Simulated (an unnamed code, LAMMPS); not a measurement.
# Molecular dynamics of glassy ZnIn2Ga2O7 (108 atoms)

How do the atoms of glassy ZnIn2Ga2O7 (108 atoms) move, and what local order do they keep?

Calculated with the unnamed code; Kohn-Sham DFT, PBE, PAW (set soft_2), plane waves.

### Step 1. The starting structure

The cell holds 108 atoms: 18 Ga, 18 In, 63 O and 9 Zn. Its edges and angles: a = 10.883 Å, b = 10.883 Å, c = 10.883 Å, α = 90.0°, β = 90.0°, γ = 90.0°. 108 atoms (18 Fe, 18 Sc, 63 O, 9 Zn) placed at random at 4.03 g/cm³, melted at 4500 K for 20 ps at fixed volume with the Morse and Coulomb pair potential with partial charges (Pedone, Malavasi, Menziani, Cormack and Segre, J. Phys. Chem. B 110, 11780 (2006)). Quenched from 4500 K to 300 K at 10 K/ps and fixed volume, held 20 ps at zero pressure. Then Fe was replaced by Ga, Sc was replaced by In (the potential has no terms for the new elements, so the cell is a start for a DFT relaxation).

Before any run, some limits are plain. The quench rate of 10 K/ps far exceeds what a furnace or splat quench reaches, so expect more defects and frozen-in strain than in a real sample. The network of bonds at the start is that of the classical potential that made the cell, and needn't be the one that DFT or experiment would give. Only the Γ point is sampled, in a cell whose shortest periodic width is 11 Å.

### Step 2. Single point at the start

A single point comes first, to see the forces before anything moves.

File input.yaml:

```yaml
crystal:
  lattice:
    - [10.88286, 0.0, 0.0]
    - [0.0, 10.88286, 0.0]
    - [0.0, 0.0, 10.88286]
  atoms:
    - { symbol: Ga, position: [0.13108, 0.13135, 0.86164] }
    - { symbol: Ga, position: [0.05982, 0.77508, 0.40518] }
    - { symbol: Ga, position: [0.09755, 0.9766, 0.60206] }
    - { symbol: Ga, position: [0.42246, 0.18357, 0.32038] }
    [... 98 atom lines left out ...]
    - { symbol: Zn, position: [0.41841, 0.24349, 0.05558] }
    - { symbol: Zn, position: [0.74389, 0.24121, 0.26834] }
    - { symbol: Zn, position: [0.2405, 0.87339, 0.88646] }
    - { symbol: Zn, position: [0.23884, 0.08839, 0.09583] }
    - { symbol: Zn, position: [0.02445, 0.57719, 0.20238] }
    - { symbol: Zn, position: [0.66133, 0.62292, 0.05414] }
kpoints:
  mp_grid: { grid: [1, 1, 1] }
hamiltonian:
  xc: pbe
scf:
  occupations: { method: fermi_dirac, width: 0.025 }
output:
  forces: true
```

Command:

```console
$ dft run input.yaml --threads 4 --pin off --max-ram 8192MiB --backend cpu --events-out ev --progress --plain --runs-dir out
```

It took 25 s on 4 threads of Arm Neoverse V2, shared host; peak memory 2.2 GiB.

The run gave:

* free energy: -234470.3280 eV
* free energy per atom: -2171.0216 eV/atom
* SCF cycles: 11
* r.m.s. force component: 0.7365 eV/Å
* longest force: 2.849 eV/Å
* Fermi energy: 8.845 eV

The r.m.s. force component of 0.74 eV/Å sets the starting point.

Neighbours are counted within 2.50 Å (O-Ga), 2.77 Å (O-In), 2.50 Å (O-Zn).

Length of the force by element and coordination:

```csv
element,coordination,atoms,mean length of the force (eV/Å),spread,least,most
Ga,all,18,0.874,0.496,0.159,1.93
Ga,5,3,1.15,0.588,0.399,1.84
Ga,6,15,0.820,0.456,0.159,1.93
In,all,18,1.32,0.386,0.760,1.95
In,5,9,1.33,0.411,0.855,1.95
In,6,8,1.28,0.367,0.760,1.74
In,7,1,1.58,0,1.58,1.58
O,all,63,1.25,0.539,0.322,2.85
O,3,14,1.24,0.625,0.322,2.33
O,4,44,1.24,0.531,0.417,2.85
O,5,5,1.29,0.281,0.830,1.58
Zn,all,9,0.831,0.309,0.501,1.32
Zn,3,2,0.761,0.189,0.572,0.950
Zn,4,4,0.912,0.380,0.501,1.32
Zn,5,2,0.901,0.169,0.732,1.07
Zn,6,1,0.501,0,0.501,0.501
```

### Step 3. Dynamics started at 900 K

Without a thermostat the total energy must stay constant, which tests forces and time step. The time step is 1.0 fs.

input.yaml: that of step 2 with these lines changed.

```diff
@@ -15 +15,8 @@
   forces: true
+md:
+  timestep: 1.0
+  n_steps: 82
+  ensemble: nve
+  temperature: 900
+  initial_velocities: maxwell_boltzmann
+  seed: 3189
```

The job ended after 20 min (4 threads; peak memory 2.4 GiB).

The program notes that it switched symmetry off.

The trajectory, sampled:

```csv
time (fs),T (K),potential (meV/atom),conserved (meV/atom)
0.0,900,0.0,0.00
5.0,895,0.7,0.01
11.0,815,10.9,0.01
16.0,717,23.5,0.03
22.0,623,35.5,0.04
27.0,611,37.1,0.04
33.0,650,32.1,0.02
38.0,678,28.4,0.02
44.0,680,28.2,0.02
49.0,665,30.1,0.03
55.0,664,30.2,0.04
60.0,688,27.2,0.02
66.0,688,27.2,0.01
71.0,655,31.5,0.03
77.0,637,33.7,0.03
82.0,635,33.9,0.02
```

Mean square displacement from the first frame to the last: Ga 0.049 Å², In 0.056 Å², O 0.087 Å², Zn 0.13 Å².

Mean square displacement against time lag:

```csv
time lag (fs),Ga (Å²),In (Å²),O (Å²),Zn (Å²)
1.0,2.5e-5,1.5e-5,1.1e-4,3.2e-5
2.0,1.0e-4,6.0e-5,4.2e-4,1.3e-4
4.0,4.0e-4,2.4e-4,0.00166,5.1e-4
6.0,8.8e-4,5.4e-4,0.00368,0.00114
7.0,0.00120,7.3e-4,0.00497,0.00155
9.0,0.00195,0.00121,0.00802,0.00256
11.0,0.00287,0.00180,0.0116,0.00380
12.0,0.00339,0.00214,0.0136,0.00451
14.0,0.00453,0.00290,0.0179,0.00610
16.0,0.00580,0.00376,0.0225,0.00791
17.0,0.00648,0.00423,0.0248,0.00890
19.0,0.00792,0.00524,0.0296,0.0110
21.0,0.00946,0.00635,0.0344,0.0134
22.0,0.0103,0.00693,0.0367,0.0146
24.0,0.0119,0.00817,0.0413,0.0172
26.0,0.0136,0.00948,0.0456,0.0200
27.0,0.0144,0.0102,0.0477,0.0215
29.0,0.0162,0.0116,0.0516,0.0246
31.0,0.0179,0.0131,0.0551,0.0278
32.0,0.0188,0.0138,0.0567,0.0295
34.0,0.0205,0.0154,0.0597,0.0330
36.0,0.0222,0.0170,0.0622,0.0366
37.0,0.0230,0.0178,0.0634,0.0384
39.0,0.0246,0.0195,0.0654,0.0422
41.0,0.0262,0.0212,0.0671,0.0461
```

Over the second half of 82 fs the temperature averages 666 K, falling from about 675 to 638 K (means over the first and last quarter of that half). The conserved energy stays within 0.05 meV/atom. From first frame to last Zn has the largest mean square displacement, 0.13 Å² at the end; the farthest move is 0.88 Å. The mean temperature of 666 K lies well off the 900 K of the input: without a thermostat, part of the starting kinetic energy flows into potential energy (about half from a start near a minimum). The run spans 0.08 ps, too short for its means to be equilibrium values.

### Step 4. Distances and neighbours late in the run

The g(r) is a mean over the second half; what follows it is taken at the last frame.

Bonds before and after, by the cutoffs listed below:

```csv
pair,bonds before,bonds after,mean before (Å),mean after (Å),spread before (Å),spread after (Å)
O-Ga,105,100,2.040,1.997,0.139,0.139
O-In,99,99,2.141,2.211,0.136,0.147
```

Density 6.34 g/cm³, 11.93 Å³ an atom.

Mean of 15 frames. Pair distribution functions g(r), in bins of 0.2 Å:

```csv
r (Å),total,O-O,O-Ga,O-In,O-Zn,Ga-Ga,Ga-In
1.70,0.05,0.00,0.24,0.00,0.08,0.00,0.00
1.90,1.73,0.00,6.47,0.47,3.90,0.00,0.00
2.10,2.06,0.00,3.87,5.28,2.96,0.00,0.00
2.30,0.83,0.02,0.71,3.12,0.88,0.00,0.00
2.50,0.45,0.64,0.37,0.43,0.80,0.00,0.00
2.70,0.98,2.41,0.13,0.13,0.44,1.52,0.11
2.90,1.40,2.78,0.09,0.30,0.35,5.31,0.92
3.10,1.13,1.81,0.34,0.38,0.35,2.42,2.17
3.30,1.10,1.15,0.73,0.54,0.97,1.95,1.81
3.50,0.93,0.84,0.86,0.56,0.61,1.50,1.93
3.70,1.01,0.65,1.02,0.86,1.20,1.98,1.77
3.90,0.98,0.73,1.21,1.14,0.95,1.51,1.09
4.10,0.91,0.79,1.14,0.92,0.96,1.10,0.61
4.30,0.92,0.69,1.65,1.12,1.03,0.34,0.07
4.50,0.99,0.64,1.73,1.24,1.27,0.30,0.30
4.70,1.14,0.86,1.49,1.69,1.34,0.25,0.56
4.90,1.00,1.04,0.98,1.25,1.32,0.41,0.75
5.10,1.02,1.15,0.77,1.15,0.91,1.04,1.27
5.30,0.99,1.31,0.65,0.87,0.74,1.01,0.81
```

Bonds by pair of elements; cutoffs follow the first minimum of g(r), held within bounds set by covalent radii, and pairs that aren't listed don't count as bonded:

```csv
pair A-B,cutoff (Å),bonds,mean length (Å),spread (Å),shortest (Å),B about A,A about B
O-Ga,2.5,100,2.00,0.139,1.79,1.59,5.56
O-In,2.68,99,2.21,0.147,1.94,1.57,5.5
O-Zn,2.5,38,2.05,0.184,1.81,0.603,4.22
```

The cutoff for O-Zn falls short of the minimum of g(r), so counts run low and odd coordinations can be artefacts.

How many atoms have how many bonded neighbours:

```csv
element,mean,3,4,5,6,7
Ga,5.56,0,1,6,11,0
In,5.5,0,0,10,7,1
O,3.76,16,46,1,0,0
Zn,4.22,3,1,5,0,0
```

Bond angles, per cent of each kind in bins of 5°:

```csv
angle (°),O-Ga-O,O-In-O,Ga-O-In,Ga-O-Ga,O-Zn-O
60–65,0.0,0.9,0.0,0.0,0.0
65–70,0.0,1.8,0.0,0.0,1.5
70–75,2.6,7.5,0.0,1.3,1.5
75–80,6.5,13.7,1.0,1.3,10.8
80–85,14.7,10.6,4.0,13.2,9.2
85–90,18.6,10.2,9.0,9.2,7.7
90–95,13.0,7.1,13.0,13.2,9.2
95–100,8.7,3.1,11.0,14.5,7.7
100–105,6.9,5.8,13.0,5.3,9.2
105–110,4.3,4.4,6.0,5.3,4.6
110–115,1.3,4.9,6.0,2.6,3.1
115–120,1.3,4.0,6.0,5.3,6.2
120–125,2.6,1.3,8.0,5.3,4.6
125–130,0.0,4.0,3.0,6.6,1.5
130–135,0.9,3.5,8.0,4.0,3.1
135–140,0.0,2.2,5.0,1.3,9.2
140–145,0.0,2.2,4.0,4.0,0.0
145–150,1.7,4.0,1.0,1.3,1.5
150–155,1.7,2.6,1.0,1.3,1.5
155–160,1.7,0.9,1.0,1.3,3.1
160–165,3.5,2.2,0.0,0.0,4.6
165–170,3.0,2.2,0.0,0.0,0.0
170–175,4.3,0.4,0.0,4.0,0.0
175–180,2.6,0.4,0.0,0.0,0.0
```

Bond angles (no mean is given where the spread exceeds 20°):

```csv
angle,count,mean (°),spread (°)
O-Ga-O,231,-,-
O-In-O,226,-,-
Ga-O-In,100,110,18.9
Ga-O-Ga,76,-,-
O-Zn-O,65,-,-
```

Oxygen atoms by the number of network formers (Si, P, Ge, B, Al, As, Ga) bound to them:

```csv
network formers bound to O,O atoms,per cent
0,14,22.2
1,19,30.2
2,13,20.6
3,13,20.6
4,4,6.3
```

Network units: each former by its oxygen neighbours and how many of them bridge to another former:

```csv
former,O neighbours,bridging O,atoms
Ga,4,2,1
Ga,5,4,4
Ga,5,5,2
Ga,6,2,1
Ga,6,4,2
Ga,6,5,5
Ga,6,6,3
```

Bond length by coordination (bonds to H left out):

```csv
element,coordination,atoms,mean bond length (Å)
Ga,4,1,1.90
Ga,5,6,1.96
Ga,6,11,2.02
In,5,10,2.19
In,6,7,2.23
In,7,1,2.28
O,3,16,2.06
O,4,46,2.11
O,5,1,2.08
Zn,3,3,1.93
Zn,4,1,2.00
Zn,5,5,2.10
```

First main peaks of g(r), for some of the pairs, lie near 2.8 Å (O-O), 1.9 Å (O-Ga), 2.2 Å (O-In), 2.0 Å (O-Zn) and 2.9 Å (Ga-Ga). Counting bonds to Ga alone, not to In and Zn, 21 % of the oxygens join two of these atoms and 30 % one; 21 % join three; 6 % join four; 22 % join none. The commonest Ga unit has 6 oxygens, 5 of them shared with other formers (5 of 18 atoms).

### Step 5. Single point at the last frame

The last frame is solved once more, with the analyses that the dynamics left out.

File input.yaml:

```yaml
crystal:
  lattice:
    - [10.88286, 0.0, 0.0]
    - [0.0, 10.88286, 0.0]
    - [0.0, 0.0, 10.88286]
  atoms:
    - { symbol: Ga, position: [0.13646, 0.13236, 0.86133] }
    - { symbol: Ga, position: [0.05325, 0.76146, 0.40924] }
    - { symbol: Ga, position: [0.07775, 0.97055, 0.60419] }
    - { symbol: Ga, position: [0.43148, 0.20575, 0.31028] }
    [... 98 atom lines left out ...]
    - { symbol: Zn, position: [0.46011, 0.21356, 0.04191] }
    - { symbol: Zn, position: [0.73049, 0.25792, 0.24998] }
    - { symbol: Zn, position: [0.25513, 0.88562, 0.85146] }
    - { symbol: Zn, position: [0.23588, 0.06091, 0.09358] }
    - { symbol: Zn, position: [0.02149, 0.57134, 0.22371] }
    - { symbol: Zn, position: [0.66495, 0.64689, 0.07511] }
kpoints:
  mp_grid: { grid: [1, 1, 1] }
hamiltonian:
  xc: pbe
scf:
  occupations: { method: fermi_dirac, width: 0.025 }
output:
  forces: true
  stress: true
  populations: true
  dos:
    method: { smearing: { sigma: 0.1 } }
    de: 0.1
    projected: { site_lists: { Ga: [Ga], In: [In], O: [O], Zn: [Zn] } }
  eigenvalues: true
  write_density: true
  write_potential: true
  volumetric_format: npy
  elf: true
```

Elapsed: 42 s, on 4 threads; peak memory 2.2 GiB.

Read from the output:

```
free energy                                      : -234466.6650 eV
free energy per atom                             : -2170.9876 eV/atom
SCF cycles                                       : 11
pressure                                         : 8.111 GPa
r.m.s. force component                           : 0.9005 eV/Å
longest force                                    : 3.11 eV/Å
Fermi energy                                     : 8.938 eV
gap (highest filled to lowest empty level) : 0.4837 eV
spilling of the projection                       : 0.004096
```

Length of the force by element:

```csv
element,coordination,atoms,mean length of the force (eV/Å),spread,least,most
Ga,all,18,1.76,0.766,0.471,2.99
In,all,18,1.59,0.734,0.482,2.98
O,all,63,1.30,0.524,0.365,2.41
Zn,all,9,1.20,0.728,0.479,3.11
```

Löwdin charges by element (they lack the spilled electrons, 0.036 e an atom on average):

```csv
element,coordination,atoms,mean charge (e),spread,least,most
Ga,all,18,0.972,0.0253,0.911,1.02
In,all,18,1.13,0.0407,1.04,1.21
O,all,63,-0.753,0.0836,-1.04,-0.641
Zn,all,9,1.50,0.0173,1.47,1.53
```

Density of states as counts of states in windows of 1 eV (from the Fermi level), total and the larger projections:

```csv
from (eV),to (eV),total,O p,Zn d,In s
-10,-8,0.0,0.0,0.0,0.0
-8,-7,17.1,9.6,1.2,0.7
-7,-6,49.1,21.1,17.4,3.0
-6,-5,75.6,27.1,36.7,3.1
-5,-4,68.4,34.7,20.6,2.1
-4,-3,61.6,44.7,5.7,0.9
-3,-2,75.0,63.2,3.1,0.5
-2,-1,85.5,77.1,2.7,0.3
-1,0,35.6,32.3,1.6,0.1
0,1,2.0,0.3,0.0,0.6
1,2,0.1,0.0,0.0,0.0
2,3,11.2,3.8,0.0,2.9
3,4,15.8,4.8,0.0,4.9
4,5,24.4,6.4,0.1,4.7
```

Between -21 and -10 eV lie 486 more states.

The levels nearest the highest filled one (over half full), pooled over k-points and spins:

```csv
level less the highest filled one (eV),occupation
-0.354,2
-0.285,2
-0.273,2
-0.229,2
-0.0632,2
0,2
0.484,0
2.36,0
2.58,0
2.79,0
2.91,0
3.07,0
```

Mean Löwdin charges: Ga +0.97, In +1.13, O -0.75, Zn +1.50 e (they miss 0.41 % of the electrons, so they add up to more than the cell's charge). The largest share in the top eV of filled states is O p (92 % of the projected weight), and in the lowest eV of empty states In s (30 % of the projected weight).

### Step 6. Outcome

```json
{
  "mean temperature, second half": "665.9 K",
  "temperature swing, second half": "19.05 K",
  "slope of the conserved energy against time, by least squares": "0.1158 meV/atom/ps",
  "free energy per atom": "-2170.9876 eV/atom",
  "pressure": "8.111 GPa",
  "r.m.s. force component": "0.9005 eV/Å",
  "gap (highest filled to lowest empty level)": "0.4837 eV",
  "wall time of the 3 DFT runs": "21 min"
}
```

What this shows: Over the second half of 82 fs the temperature averages 666 K, falling from about 675 to 638 K (means over the first and last quarter of that half). The conserved energy stays within 0.05 meV/atom. The mean temperature of 666 K lies well off the 900 K of the input: without a thermostat, part of the starting kinetic energy flows into potential energy (about half from a start near a minimum). The run spans 0.08 ps, too short for its means to be equilibrium values. Counting bonds to Ga alone, not to In and Zn, 21 % of the oxygens join two of these atoms and 30 % one; 21 % join three; 6 % join four; 22 % join none. Between filled and empty levels lie 0.484 eV (at Γ alone); a semilocal functional tends to put such gaps too low. In a disordered cell it changes from sample to sample, and tail or defect levels can set it.

**Limits.** The pressure of 8.1 GPa is that of one thermal frame at a volume set beforehand, without the kinetic term.

[Logs are printed without paths, hosts, clocks, repeated set-up lines and the standing remarks that a program may print on its own settings, such as how far it seeks lower states.]

[Hosts, paths, dates, database ids (printed as entryN), source tags and the programs' standing remarks are cut or masked in the printed files.]
